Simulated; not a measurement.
# H4C2SeSO2 (Pc): band gap by G0W0 on PBE, part 2 of 4

Aim: the quasiparticle gap of H4C2SeSO2 (Pc), starting from PBE.

PBE, then G0W0 on it, plane waves, PAW. Known limits of the many-body steps: finite bands, screening cutoff and k mesh; no spin-orbit coupling in G0W0.

So far: The starting structure; Relaxing the structure.

### Step 3. Bands along the symmetry lines

Level of this step: DFT, PBE, plane waves, PAW; PAW set soft_1.

Levels along a band path and on the mesh show where this functional puts the band edges.

input.yaml

```yaml
crystal:
  lattice:
    - [5.6201, 0.0, 0.0]
    - [0.0, 5.429, 0.0]
    - [-4.1064155037, 0.0, 7.782155437]
  atoms:
    - { symbol: H, position: [0.9903275064, 0.7473635647, 0.4660418871] }
    - { symbol: H, position: [0.9903275064, 0.2526364353, 0.9660418871] }
    - { symbol: H, position: [0.9526666536, 0.4949916995, 0.3188623577] }
    - { symbol: H, position: [0.9526666536, 0.5050083005, 0.8188623577] }
    - { symbol: H, position: [0.3242621606, 0.9254302466, -0.0008390993] }
    - { symbol: H, position: [0.3242621606, 0.0745697534, 0.4991609007] }
    - { symbol: H, position: [0.4578783155, 0.1133202744, 0.1941292844] }
    - { symbol: H, position: [0.4578783155, 0.8866797256, 0.6941292844] }
    - { symbol: C, position: [0.8719629278, 0.6686019466, 0.3380623345] }
    - { symbol: C, position: [0.8719629278, 0.3313980534, 0.8380623345] }
    - { symbol: C, position: [0.4713629967, 0.9401030733, 0.1349322238] }
    - { symbol: C, position: [0.4713629967, 0.0598969267, 0.6349322238] }
    - { symbol: Se, position: [0.4847737869, 0.6468803937, 0.274117174] }
    - { symbol: Se, position: [0.4847737869, 0.3531196063, 0.774117174] }
    - { symbol: S, position: [0.8080090367, 0.8871242417, 0.1698405285] }
    - { symbol: S, position: [0.8080090367, 0.1128757583, 0.6698405285] }
    - { symbol: O, position: [0.9794800703, 0.1049310127, 0.2322299963] }
    - { symbol: O, position: [0.9794800703, 0.8950689873, 0.7322299963] }
    - { symbol: O, position: [0.8018265455, 0.7599013105, 0.0217933131] }
    - { symbol: O, position: [0.8018265455, 0.2400986895, 0.5217933131] }
kpoints:
  mp_grid: { grid: [6, 4, 4] }
  band_path:
    path:
      - [0.0, 0.0, 0.0]
      - [0.0, 0.5, 0.0]
      - [0.0, 0.5, 0.5]
      - [0.0, 0.0, 0.5]
      - [0.0, 0.0, 0.0]
      - [-0.5, 0.0, 0.5]
      - [-0.5, 0.5, 0.5]
      - [0.0, 0.5, 0.0]
      - [-0.5, 0.5, 0.0]
      - [-0.5, 0.0, 0.0]
      - [0.0, 0.0, 0.0]
    npoints: 10
hamiltonian:
  xc: pbe
  pseudopotentials: { kind: paw, paw: { folder: soft_1 } }
scf:
  occupations: { method: fermi_dirac, width: 0.02 }
  n_extra_bands: 10
output:
  eigenvalues: true
  forces: true
  stress: true
  write_density: true
  write_potential: true
  elf: true
  volumetric_format: npy
```

The run is started by

```bash
$ dft run input.yaml --threads 2 --pin off --max-ram 92160MiB --backend cuda --events-out ev --progress --plain --runs-dir out --devices 1 --max-vram 13GiB
```

Numbers of over 12 decimals in the logs are rounded to 6 here.

Output:

```text
[...]
GPUs: using 1 of 1 available (devices: 1).
[...]
GPU FFT provider: cuFFT
GPU libraries: cuBLAS 13.8.2, cuFFT 12.4.0, cuSOLVER 12.3.4
Crystal: 20 atoms, lattice volume = 237.445 Å³
Basis set: ecut = 420 eV, 4629 PW (Γ), exchange–correlation on 80×80×120 points (8 copies of the dense FFT grid, shifted against one another)
Bands: 56, of which v1, the nominal top of the filled ones, is band 46 counted from 1 (45 counted from 0)
Symmetry: 2 space group operations
[...]
k-points: 42 of 96 (time reversal used)
[...]
GPU buffer pool allocated for 96000 grid points (all kernels)
[...]
SCF iter   1: F=—  HF=-16149.980325 eV  |F-HF|=—  |Δ(HF+E_count)|=         —  Δρ=1.12e-1  dr2=3.67e1  ethr=3.10e-3  ⟨swp⟩=8.2  Hψ=11171  notcnv=0
[...]
SCF iter  11: F=-16138.448817 eV  HF=-16138.448817 eV  |F-HF|=6.25e-8  |Δ(HF+E_count)|=   8.24e-7  Δρ=4.63e-6  dr2=6.80e-8  ethr=1.09e-10  ⟨swp⟩=23.0  Hψ=27502  notcnv=0
SCF 1 converged in 11 iterations: F = -16138.448817 eV  dr2 = 6.80e-8
[...]
NSCF: frozen V_eff on 101 k-points
SCF converged after 11 iterations
Free energy (F): -16138.448817 eV
[...]
Internal energy: -16138.448817 eV  (E = F + TS)
E sigma→0 (E₀):  -16138.448817 eV
Fermi energy:    4.408087 eV
[...]
--- Forces (eV/Å), atoms counted from 1 ---
  atom   1  H      0.00088629     0.00090673    -0.00112395
  atom   2  H      0.00088629    -0.00090673    -0.00112395
  atom   3  H      0.00012644     0.00118215    -0.00114647
  atom   4  H      0.00012644    -0.00118215    -0.00114647
  atom   5  H      0.00106355     0.00086855     0.00047620
  atom   6  H      0.00106355    -0.00086855     0.00047620
  atom   7  H      0.00182253    -0.00014838    -0.00043728
  atom   8  H      0.00182253     0.00014838    -0.00043728
  atom   9  C      0.00147441    -0.00001821     0.00233538
  atom  10  C      0.00147441     0.00001821     0.00233538
  atom  11  C     -0.00403921     0.00436050    -0.00124132
  atom  12  C     -0.00403921    -0.00436050    -0.00124132
  atom  13  Se    -0.00101009    -0.00048690     0.00097314
  atom  14  Se    -0.00101009     0.00048690     0.00097314
  atom  15  S     -0.00257905    -0.00150654     0.00009489
  atom  16  S     -0.00257905     0.00150654     0.00009489
  atom  17  O      0.00079347     0.00121320    -0.00088846
  atom  18  O      0.00079347    -0.00121320    -0.00088846
  atom  19  O      0.00156244     0.00331183     0.00094574
  atom  20  O      0.00156244    -0.00331183     0.00094574
  max |Σ_I F_I| component: 2.02e-4 eV/Å
--- Stress (GPa, compression-positive) ---
        1.662869      -0.000000      -0.138166
       -0.000000       1.397365       0.000000
       -0.138169       0.000000       1.480165
  P = ⅓ Tr σ = 1.5135 GPa (15.135 kbar)
--- Band table (eV; the first three rows and the last of 42) ---
  k-point 0: bands = [... 42 lower, 0.8836, 0.9296, 2.2945, 2.3479, 6.5917, 6.8525, 7.3980, 7.4753, ... 6 higher]
  k-point 1: bands = [... 42 lower, 0.8725, 0.9129, 2.3227, 2.3560, 6.5751, 6.7383, 7.4140, 7.4567, ... 6 higher]
  k-point 2: bands = [... 42 lower, 0.8758, 0.8758, 2.3574, 2.3574, 6.5989, 6.5989, 7.4324, 7.4324, ... 6 higher]
  k-point 41: bands = [... 42 lower, 0.7024, 0.7024, 2.6526, 2.6526, 6.1250, 6.1250, 6.8594, 6.8594, ... 6 higher]
```

Elapsed: 12 s, on 1 × NVIDIA H100 80GB HBM3 (shared by 6 runs) with 2 threads of AMD EPYC 7R13 (Zen 3), shared host; peak memory 1.2 GiB; 14 s of CPU time.

In the SCF lines HF is the Harris–Foulkes energy and dr2 the Hartree energy of the density residual, in eV; the loop may stop once dr2 is under the threshold and the program's other checks hold. Hψ counts applications of the Hamiltonian.

Numbers from this step:

* pressure: 1.513 GPa
* filled bands: 46
* gap: 2.989 eV
* valence top at: C_2
* conduction bottom at: Y_2
* least direct gap: 3.203 eV

Over mesh and path the gap is 2.989 eV, from k = (-0.500, 0.500, 0.000) to k = (-0.500, 0.000, 0.000). The least direct gap found is 3.203 eV, at k = (-0.500, 0.450, 0.000).

The electronic bands at the labelled points (eV, zero at the top of the highest nominally filled band):

| point | band 43 | band 44 | band 45 | band 46 | band 47 | band 48 | band 49 | band 50 |
| --- | --- | --- | --- | --- | --- | --- | --- | --- |
| Γ | -2.02 | -1.98 | -0.61 | -0.56 | 3.68 | 3.94 | 4.49 | 4.57 |
| halfway | -2.16 | -1.95 | -0.52 | -0.30 | 3.45 | 3.87 | 4.47 | 4.64 |
| Z | -2.11 | -2.01 | -0.35 | -0.06 | 3.36 | 3.68 | 4.58 | 4.65 |
| halfway | -2.12 | -2.04 | -0.31 | -0.11 | 3.43 | 3.66 | 4.60 | 4.65 |
| D | -2.10 | -2.10 | -0.21 | -0.21 | 3.57 | 3.57 | 4.63 | 4.63 |
| halfway | -2.05 | -2.05 | -0.39 | -0.39 | 3.63 | 3.63 | 4.57 | 4.57 |
| B | -2.03 | -2.03 | -0.55 | -0.55 | 3.69 | 3.69 | 4.52 | 4.52 |
| halfway | -2.04 | -2.00 | -0.59 | -0.55 | 3.67 | 3.83 | 4.51 | 4.55 |
| Γ | -2.02 | -1.98 | -0.61 | -0.56 | 3.68 | 3.94 | 4.49 | 4.57 |
| halfway | -2.14 | -2.03 | -0.60 | -0.57 | 3.51 | 3.71 | 4.07 | 4.18 |
| A | -2.17 | -2.17 | -0.57 | -0.57 | 3.17 | 3.17 | 3.91 | 3.91 |
| halfway | -2.19 | -2.19 | -0.42 | -0.42 | 3.19 | 3.19 | 3.96 | 3.96 |
| E | -2.21 | -2.21 | -0.26 | -0.26 | 3.22 | 3.22 | 3.95 | 3.95 |
| halfway | -2.14 | -2.11 | -0.35 | -0.12 | 3.39 | 3.61 | 4.12 | 4.16 |
| Z | -2.11 | -2.01 | -0.35 | -0.06 | 3.36 | 3.68 | 4.58 | 4.65 |
| halfway | -2.17 | -2.11 | -0.39 | -0.04 | 3.43 | 3.57 | 4.07 | 4.14 |
| C2 | -2.24 | -2.17 | -0.39 | 0.00 | 3.21 | 3.24 | 3.73 | 3.95 |
| halfway | -2.30 | -2.16 | -0.58 | -0.22 | 3.08 | 3.30 | 3.72 | 4.22 |
| Y2 | -2.32 | -2.12 | -0.70 | -0.44 | 2.99 | 3.31 | 3.81 | 4.27 |
| halfway | -2.19 | -2.06 | -0.65 | -0.50 | 3.54 | 3.65 | 4.10 | 4.29 |
| Γ | -2.02 | -1.98 | -0.61 | -0.56 | 3.68 | 3.94 | 4.49 | 4.57 |

Electrostatic potential energy in the bc plane at fractional x = 0.458, with atoms of H and C and Se within 0.2 Å of it. With pseudopotentials it is smooth inside the atoms' cores, unlike the true potential.

Values in eV, 24 rows by 15 columns, each cell a mean:
```
  7   7   8   8   8   8   8   8   8   8   8   8   7   6   6
  8   8   8   8   7   6   6   7   7   8   8   8   8   7   7
  8   8   7   5   1  -2  -1   3   6   7   8   8   8   8   8
  8   7   5  -3 -11 -11 -13  -6   3   7   8   8   8   8   8
  7   6   1 -12  -6   4  -3 -14   0   6   7   7   7   7   7
  5   4  -2 -14  -1   8   3 -14  -1   6   7   7   4   2   4
 -4  -6  -4 -13 -12  -2  -8 -11   2   7   7   5  -6 -25 -11
-31 -33 -18  -6 -11 -13  -9   0   6   8   7   5  -7 -27 -21
-36 -36 -28  -3   1   1   3   6   8   8   8   7   3  -4 -20
-33 -34 -20   0   5   6   7   8   8   8   8   8   6   3 -10
 -8 -10  -2   4   7   7   8   8   8   8   8   8   7   6   2
  4   3   5   6   7   8   8   8   8   8   8   8   8   7   6
  6   6   7   7   8   8   8   8   8   8   8   8   8   8   7
  8   7   8   8   8   8   8   7   7   6   7   7   8   8   8
  8   8   8   8   8   8   7   5   1  -2  -1   3   6   8   8
  8   8   8   8   8   7   5   0 -11 -12 -11  -8   1   6   8
  7   7   7   7   8   7   4  -7 -12   2   2 -12  -6   4   7
  5   3   3   6   7   7   4  -9  -7   8   7 -10 -10   2   5
 -4 -21 -19   1   6   7   6  -4 -13  -4  -6 -15  -8  -4  -6
-24 -26 -20   1   7   8   7   4  -5 -11 -12  -8  -9 -27 -34
-32  -9   0   5   7   8   8   7   5   2   1   1 -13 -36 -36
-25  -1   5   7   8   8   8   8   8   7   6   4  -6 -29 -34
 -3   4   7   8   8   8   8   8   8   8   7   6   2  -6 -11
  5   6   8   8   8   8   8   8   8   8   8   7   6   4   3
```
Columns run along b (5.4 Å; values clipped at the 3rd and 97th percentile), rows up along c (8.8 Å). Atoms in or near the plane, at fractional coordinates: H at (0.11, 0.19), H at (0.89, 0.69), C at (0.94, 0.13), C at (0.06, 0.63), Se at (0.65, 0.27), Se at (0.35, 0.77).

ELF in the bc plane at fractional x = 0.458, with atoms of H and C and Se within 0.2 Å of it. It is the smooth field of the valence electrons, not physical close to the nuclei.

Ten even steps from '_' (0.07 × 1e-1) to '@' (9.96 × 1e-1), each cell a mean:
```
..____::==++--____________::--
____--##%%%%##==..____________
__::##@@@@@@%%##--____________
__--##%%%%%%%%##**::__________
..--**##**==++####==____..::..
====****--..==%%%%**....**%%##
##**####++==##@@@@**..--@@@@@@
**==##%%**##%%@@@@++__==@@@@@@
--..++**++**%%%%%%--__--%%@@%%
====**==::--++**==..__..==++**
##%%**--____....__________::++
**##++..____________________--
::--..__________..==++--..____
______________::**%%%%%%++..__
____________..++##%%@@@@%%++__
____________==##%%%%%%@@%%**..
..::..____::**%%##==++####++..
++%%%%--__--%%%%##::..++**++--
@@@@@@##..::%%@@%%**==**####**
@@@@@@%%....##@@@@%%**##%%**==
**%%@@**....++%%%%##++++**--__
++**++::____::++**==::--++++==
**--..________....____..++##%%
++::____________________--**##
```
Columns run along b (5.4 Å), rows up along c (8.8 Å). Atoms in or near the plane, at fractional coordinates: H at (0.11, 0.19), H at (0.89, 0.69), C at (0.94, 0.13), C at (0.06, 0.63), Se at (0.65, 0.27), Se at (0.35, 0.77).

(Part 2 of 4 ends here.)

[Paths, hosts, dates, memory and timing lines, banners, echoed tables and standing remarks are left out of the program output.]

[Logs are printed without paths, hosts, clocks, repeated set-up lines and the standing remarks that a program may print on its own settings, such as how far it seeks lower states.]

[Runs of the session that timed out or met a known fault of the program may be left out.]

[Cells called generated may have been cut or substituted from an entry of the Crystallography Open Database or the Materials Project.]

[Hosts, paths, dates, database ids (printed as entryN), source tags and the programs' standing remarks are cut or masked in the printed files.]

[Where an RPA ε∞ is given, it is that of the G0W0 mesh and is not shown converged in it. Names of k-points follow the symmetry that the program found, which can be lower than the space group named. Band edges on a path are those of the sampled points; other points can move an edge, and change direct to indirect where valleys lie close.]

[Hybrid gaps are those of their k-mesh and are not shown converged in it.]
